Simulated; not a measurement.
# The interstitial B_i (void) in SiC (P6_3mc) at charge +1, part 2 of 2

How does the lattice of SiC (P6_3mc) respond to B_i (void) at charge +1, and which states lie at the filling edge? The model is a cell of 108 host atoms with 1 B put in.

Plane-wave PAW DFT, r2SCAN; relaxation and single points of a defect supercell at fixed charge in a uniform background.

So far: Starting point; Geometry, r2SCAN.

## Step 3: Single point

Level of this step: plane-wave PAW DFT, r2SCAN; single point of a charged defect supercell on the structure relaxed with r2SCAN; PAW set soft_1.

Defect states can disperse in a cell of this size, so the energy is taken again at a 2×2×2 shifted mesh, on the relaxed structure. This run also reports how far each state near the gap is spread.

The sampling is now a 2×2×2 shifted mesh.

The input, qp1.point/input.yaml:

```yaml
crystal:
  checkpoint: "../qp1.relax.run"
  host: checkpoint
total_charge: 1
basis:
  ecutwfc: 500
  xc_grid: 2
hamiltonian:
  xc: r2scan
  pseudopotentials: { kind: paw, paw: { folder: soft_1 } }
kpoints:
  mp_grid: { grid: [2, 2, 2], shift: [0.5, 0.5, 0.5] }
scf:
  occupations: { method: fermi_dirac, width: 0.01 }
  max_iter: 80
output:
  forces: true
  eigenvalues: true
  charged_corrections:
    epsilon: [7.09, 7.09, 7.35]
    static_epsilon: [10.43, 10.43, 10.95]
    defect_position: [0.111111, 0.222222, 0.437048]
  eigenstates: { localisation: true }
  populations: true
  band_densities: [{ bands: [v1, v1] }, { bands: [c1, c1] }]
  write_density: true
  write_potential: true
  volumetric_format: npy
  elf: true
checkpoint:
  read: "../qp1.relax.run"
  write: "../qp1.point.run"
  compress: false
  write_wavefunctions: false
  write_every: 100000
```

The run is started by

```bash
$ dft run input.yaml --threads 4 --pin off --max-ram 15073MiB --backend cpu --events-out ev --progress --plain --runs-dir out
```

Numbers of over 12 decimals in the logs are rounded to 6 here.

What it wrote:

```text
[...]
crystal.checkpoint: the structure is that of <dir>, a `relax` run, at its step 7: its result, under r2scan at a charge of 1 e; 109 atoms read, 0 with a starting moment; crystal.structure_sha256 for this input is
[...]
Crystal: 109 atoms, lattice volume = 1116.095 Å³
Basis set: ecut = 500 eV, 28399 PW (Γ), exchange–correlation on 144×144×240 points (8 copies of the dense FFT grid, shifted against one another)
Bands: 326, of which v1, the nominal top of the filled ones, is band 217 counted from 1 (216 counted from 0)
Symmetry: 1 space group operations
[...]
k-points: 4 of 8 (time reversal used)
[...]
SCF iter   6: F=-48293.711237 eV  HF=-48293.711237 eV  |F-HF|=1.22e-8  |Δ(HF+E_count)|=   1.53e-7  Δρ=1.85e-6  dr2=4.93e-8  dr2_τ=3.02e-9  ethr=2.30e-11  ⟨swp⟩=15.8  Hψ=10134  notcnv=0
SCF 1 converged in 6 iterations: F = -48293.711237 eV  dr2 = 4.93e-8
[...]
SCF converged after 6 iterations
Free energy (F): -48293.711237 eV
[...]
Internal energy: -48293.711237 eV  (E = F + TS)
E sigma→0 (E₀):  -48293.711237 eV
Fermi energy:    11.275008 eV
[...]
--- Forces (eV/Å), atoms counted from 1 ---
  atom   1  Si     0.03794689    -0.01837487     0.03057712
  atom   2  Si     0.05380246    -0.02215541     0.01411676
  [... 2 atoms left out ...]
  atom   5  Si     0.05786104     0.06158974    -0.01315322
  [... 2 atoms left out ...]
  atom   8  C     -0.00326378     0.15845458     0.10042252
  [... 2 atoms left out ...]
  atom  11  C     -0.01959468     0.00393157    -0.00662657
  [... 5 atoms left out ...]
  atom  17  Si     0.07490095    -0.05329828     0.00886434
  [... 2 atoms left out ...]
  atom  20  C      0.17158052    -0.09456478    -0.05883285
  [... 2 atoms left out ...]
  atom  23  C      0.01023720     0.00015339    -0.09557842
  [... 29 atoms left out ...]
  atom  53  Si    -0.02607355    -0.07880544    -0.02819035
  [... 2 atoms left out ...]
  atom  56  C     -0.11946398    -0.08107414     0.11927239
  [... 26 atoms left out ...]
  atom  83  C     -0.02504315     0.00270971    -0.07866938
  [... 25 atoms left out ...]
  atom 109  B     -0.02105310     0.00541294     0.04852779
  max |Σ_I F_I| component: 2.64e-2 eV/Å
[...]
F Makov-Payne    = n/a  (the rows are of the electrons' constant alone; dft place-levels tells what screens the charge)
[...]
--- Band table (eV) ---
[...]
[... further k-points left out ...]
--- Löwdin populations: 109 sites ---
  site symbol       q [e]
     0     Si      2.9254
     1     Si      2.8519
  [... 2 atoms left out ...]
     4     Si      2.9021
  [... 2 atoms left out ...]
     7      C      4.8536
  [... 2 atoms left out ...]
    10      C      4.9753
  [... 5 atoms left out ...]
    16     Si      2.9004
  [... 2 atoms left out ...]
    19      C      4.8518
  [... 2 atoms left out ...]
    22      C      4.9758
  [... 29 atoms left out ...]
    52     Si      2.9021
  [... 2 atoms left out ...]
    55      C      4.8533
  [... 26 atoms left out ...]
    82      C      4.9756
  [... 25 atoms left out ...]
   108      B      3.2330
  spilling = 0.010385 (of n_electrons = 434.000000)
--- Band densities, each state counted as filled ---
  window                                       electrons  max residual (eV)  cut levels
  bands: [v1, v1]                               2.000000             1.6e-9           0
  bands: [c1, c1]                               2.000000             4.3e-4           0
```

Wall time 3.3 min (4 threads of Arm Neoverse V2, shared host); peak memory 8 GiB; 13 min of CPU time.

Reading the cycles: dr2 is the Hartree energy of the density residual (eV), the measure of convergence; HF is the Harris–Foulkes estimate of the energy, which meets the free energy F at convergence.

Under r2SCAN at a 2×2×2 shifted mesh the largest force component on this structure is 0.17 eV/Å, so it isn't at rest in these settings.

From eigenstates.tsv, first k-point; energies on the run's zero. The participation number counts the atoms that a state is spread over, of 109; bands count from 0.

```
spin  band  energy (eV)  occupation  participation  largest share on  share
both   211        8.857        2.00           58.8               C59   0.04
both   212        8.990        2.00           67.5              C105   0.03
both   213        9.047        2.00           63.1               C33   0.04
both   214        9.126        2.00           69.3               C67   0.03
both   215        9.259        2.00           62.0              C105   0.03
both   216       10.698        2.00           10.4              B109   0.27
both   217       12.107        0.00           60.6              Si86   0.03
both   218       12.248        0.00           63.1              Si76   0.03
both   219       12.628        0.00           70.9               Si3   0.02
both   220       12.716        0.00           95.1              Si39   0.02
both   221       12.943        0.00           98.5              Si14   0.02
```

Under r2SCAN at the first k-point of a 2×2×2 shifted mesh, the highest filled state is spread over 10 of 109 atoms, and the lowest empty one, 1.41 eV above it, is spread over 61 of 109 atoms.

Löwdin populations of the atoms near the centre, and their excess over far atoms of the same element, which can also hold differences between inequivalent host sites (the log counts sites from 0):

```
atom  distance from the centre (Å)  electrons  excess
B109                          0.50      3.233       -
  C8                          1.94      4.854  -0.120
 C20                          1.94      4.852  -0.122
 C56                          1.94      4.853  -0.120
 Si5                          1.98      2.902  -0.032
Si53                          1.98      2.902  -0.032
Si17                          1.98      2.900  -0.033
 C83                          2.44      4.976   0.002
```

Smooth density of the highest filled band in the ac plane at fractional y = 0.222, through the centre, with atoms of Si and C and B within 0.45 Å of it.

Values in Å⁻³, 13 rows by 16 columns, each cell a mean:
```
0.00 0.00 0.00 0.00 0.00 0.00 0.00 0.00 0.00 0.00 0.00 0.00 0.00 0.00 0.00 0.00
0.00 0.00 0.00 0.00 0.00 0.00 0.00 0.00 0.00 0.00 0.00 0.00 0.00 0.00 0.00 0.00
0.00 0.00 0.00 0.00 0.00 0.00 0.00 0.00 0.00 0.00 0.00 0.00 0.00 0.00 0.00 0.00
0.00 0.00 0.00 0.00 0.00 0.00 0.00 0.00 0.00 0.00 0.00 0.00 0.00 0.00 0.00 0.00
0.00 0.00 0.00 0.00 0.00 0.00 0.00 0.00 0.00 0.00 0.00 0.00 0.00 0.00 0.00 0.00
0.00 0.00 0.00 0.00 0.01 0.00 0.00 0.00 0.00 0.00 0.00 0.00 0.00 0.00 0.00 0.01
0.04 0.12 0.11 0.03 0.01 0.01 0.00 0.00 0.00 0.00 0.00 0.00 0.00 0.00 0.01 0.01
0.05 0.24 0.22 0.04 0.00 0.01 0.00 0.00 0.00 0.00 0.00 0.00 0.00 0.00 0.01 0.00
0.01 0.02 0.02 0.00 0.00 0.00 0.00 0.00 0.00 0.00 0.00 0.00 0.00 0.00 0.00 0.00
0.00 0.00 0.00 0.00 0.00 0.00 0.00 0.00 0.00 0.00 0.00 0.00 0.00 0.00 0.00 0.00
0.00 0.00 0.00 0.00 0.00 0.00 0.00 0.00 0.00 0.00 0.00 0.00 0.00 0.00 0.00 0.00
0.00 0.00 0.00 0.00 0.00 0.00 0.00 0.00 0.00 0.00 0.00 0.00 0.00 0.00 0.00 0.00
0.00 0.00 0.00 0.00 0.00 0.00 0.00 0.00 0.00 0.00 0.00 0.00 0.00 0.00 0.00 0.00
```
Columns run along a (9.2 Å), rows up along c (15.1 Å). Atoms in or near the plane, at fractional coordinates: Si at (0.11, 0.83), Si at (0.11, 0.17), C at (0.11, 0.71), C at (0.11, 0.04), Si at (0.45, 0.83), Si at (0.45, 0.17), C at (0.45, 0.71), C at (0.45, 0.04), Si at (0.78, 0.83), Si at (0.78, 0.17), C at (0.78, 0.71), C at (0.78, 0.04), B at (0.11, 0.40).

Smooth density of the lowest empty band in the ac plane at fractional y = 0.222, through the centre, with atoms of Si and C and B within 0.45 Å of it.

Values in units of 1e-2 Å⁻³, 13 rows by 16 columns, each cell a mean:
```
0.1 0.0 0.0 0.1 0.1 0.1 0.0 0.0 0.2 0.4 0.3 0.1 0.0 0.0 0.1 0.2
0.0 0.0 0.0 0.0 0.0 0.0 0.0 0.0 0.0 0.0 0.0 0.0 0.0 0.0 0.0 0.0
0.0 0.0 0.0 0.0 0.0 0.0 0.0 0.0 0.1 0.1 0.0 0.0 0.0 0.0 0.0 0.0
0.0 0.1 0.1 0.0 0.0 0.0 0.1 0.1 0.0 0.0 0.0 0.0 0.1 0.1 0.0 0.0
0.0 0.0 0.0 0.0 0.1 0.0 0.0 0.0 0.0 0.0 0.0 0.0 0.0 0.0 0.0 0.0
0.0 0.0 0.0 0.0 0.0 0.0 0.0 0.0 0.0 0.0 0.0 0.0 0.0 0.0 0.0 0.0
0.0 0.0 0.1 0.1 0.0 0.1 0.0 0.0 0.0 0.1 0.0 0.0 0.0 0.0 0.0 0.1
0.5 0.9 1.2 0.6 0.2 0.1 0.0 0.0 0.1 0.4 0.3 0.1 0.0 0.1 0.2 0.3
0.5 1.7 1.8 0.5 0.4 0.8 0.9 0.8 0.5 0.2 0.2 0.3 0.5 0.7 0.7 0.2
0.4 0.8 0.7 0.3 0.1 0.6 1.4 1.4 0.7 0.1 0.1 0.5 0.9 0.9 0.4 0.1
0.4 0.5 0.4 0.4 0.4 0.5 0.6 0.5 0.2 0.2 0.2 0.3 0.4 0.3 0.2 0.2
0.3 0.3 0.2 0.3 0.5 0.5 0.3 0.2 0.1 0.1 0.2 0.3 0.2 0.2 0.3 0.3
0.2 0.3 0.3 0.2 0.1 0.1 0.3 0.4 0.3 0.2 0.2 0.1 0.2 0.3 0.1 0.1
```
Columns run along a (9.2 Å), rows up along c (15.1 Å). Atoms in or near the plane, at fractional coordinates: Si at (0.11, 0.83), Si at (0.11, 0.17), C at (0.11, 0.71), C at (0.11, 0.04), Si at (0.45, 0.83), Si at (0.45, 0.17), C at (0.45, 0.71), C at (0.45, 0.04), Si at (0.78, 0.83), Si at (0.78, 0.17), C at (0.78, 0.71), C at (0.78, 0.04), B at (0.11, 0.40).

Valence density in the ac plane at fractional y = 0.222, through the centre, with atoms of Si and C and B within 0.45 Å of it. It is the smooth field of the valence electrons, not physical close to the nuclei.

Ten even steps from '0' (0.0 e/Å³) to '9' (1.6 e/Å³), each cell a mean:
```
11111111111111111111111111
00000011100000011100000111
21111222221111222221111222
22101222221002222221012222
11111110111111110111111100
13554100013553100024642000
26998311137996211258995211
35786321236885311247874211
11111111111111111111111111
00000011100000011100000111
10000133310000133210001233
21001134310001244310001343
11222111100000111100000111
23443211100000011100000011
33323333210000133210000233
22112234310001244310001244
10000011110000111100000111
00000011100000011100000111
21111222211111222211111222
22101222221012222221012222
11111110111111110111111101
13554100013553100024642000
26997311137996211248984211
35887421236886311247874211
```
Columns run along a (9.2 Å), rows up along c (15.1 Å). Atoms in or near the plane, at fractional coordinates: Si at (0.11, 0.83), Si at (0.11, 0.17), C at (0.11, 0.71), C at (0.11, 0.04), Si at (0.45, 0.83), Si at (0.45, 0.17), C at (0.45, 0.71), C at (0.45, 0.04), Si at (0.78, 0.83), Si at (0.78, 0.17), C at (0.78, 0.71), C at (0.78, 0.04), B at (0.11, 0.40).

From the caveats of place-levels on the r2SCAN run of this state at a 2×2×2 shifted mesh, each cut to its opening words:

- charge +1: it parts from the run at its places by a charge that spreads by about 3.1 Å along one vector (1.4 Å or more is wide), by its potential at epsilon [7.09, 7.09, [...]

## Step 4: Results

```yaml
charge: +1
total_moment: none, the run has no spin polarisation
energy_gained_in_the_first_finished_relaxation_of_this_state_as_set_up: 5.94 eV, from the start as set up
largest_displacement_from_the_places_given_at_the_start: 0.50 Å
neighbours_of_b109: C 1.75, C 1.76, C 1.76, Si 2.21, Si 2.21, Si 2.21, Si 2.27 Å
highest_filled_state_at_the_first_k_point: spread over 10 of 109 atoms
lowest_empty_state_at_the_first_k_point: 1.41 eV above it, spread over 61 of 109 atoms
```

**Reading.** At charge +1 the cell relaxes by 5.94 eV from its start (a figure that depends in part on that start) in its first finished relaxation; after the last one (r2SCAN) atoms stand up to 0.50 Å from the places given at the start; at the first k-point the highest filled state is spread over 10 of 109 atoms and the lowest empty one lies 1.41 eV above it. place-levels (r2SCAN) holds charge +1 at 0 μB, and puts (+2/+1) at 1.03 eV and (+1/0) at 2.34 eV above the valence top, with a gap of 2.37 eV. The energy fell by 5.939 eV from the randomly displaced start; against the sites as typed, B109 ends farthest off, by 0.50 Å, once the mean shift is taken out. Against a neutral run at the same places, place-levels reads the difference in charge as wide (3.09 Å where it is widest against the cell, wide from 1.39 Å); the carrier so read can be that of either run. Limits: r2SCAN makes the gap too small and tends to spread out bound carriers; force components of up to 0.17 eV/Å remain in a run at the final settings.

[Logs are printed without paths, hosts, clocks, repeated set-up lines and the standing remarks that a program may print on its own settings, such as how far it seeks lower states.]

[Hosts, paths, dates, database ids (printed as entryN), source tags and the programs' standing remarks are cut or masked in the printed files.]

[A defect's name tells the site on which it was built; relaxed atoms can leave that site.]

[For some hosts the program warned that the k-mesh of the response run may be too coarse for force constants and the static dielectric constant; such warnings are not shown here.]
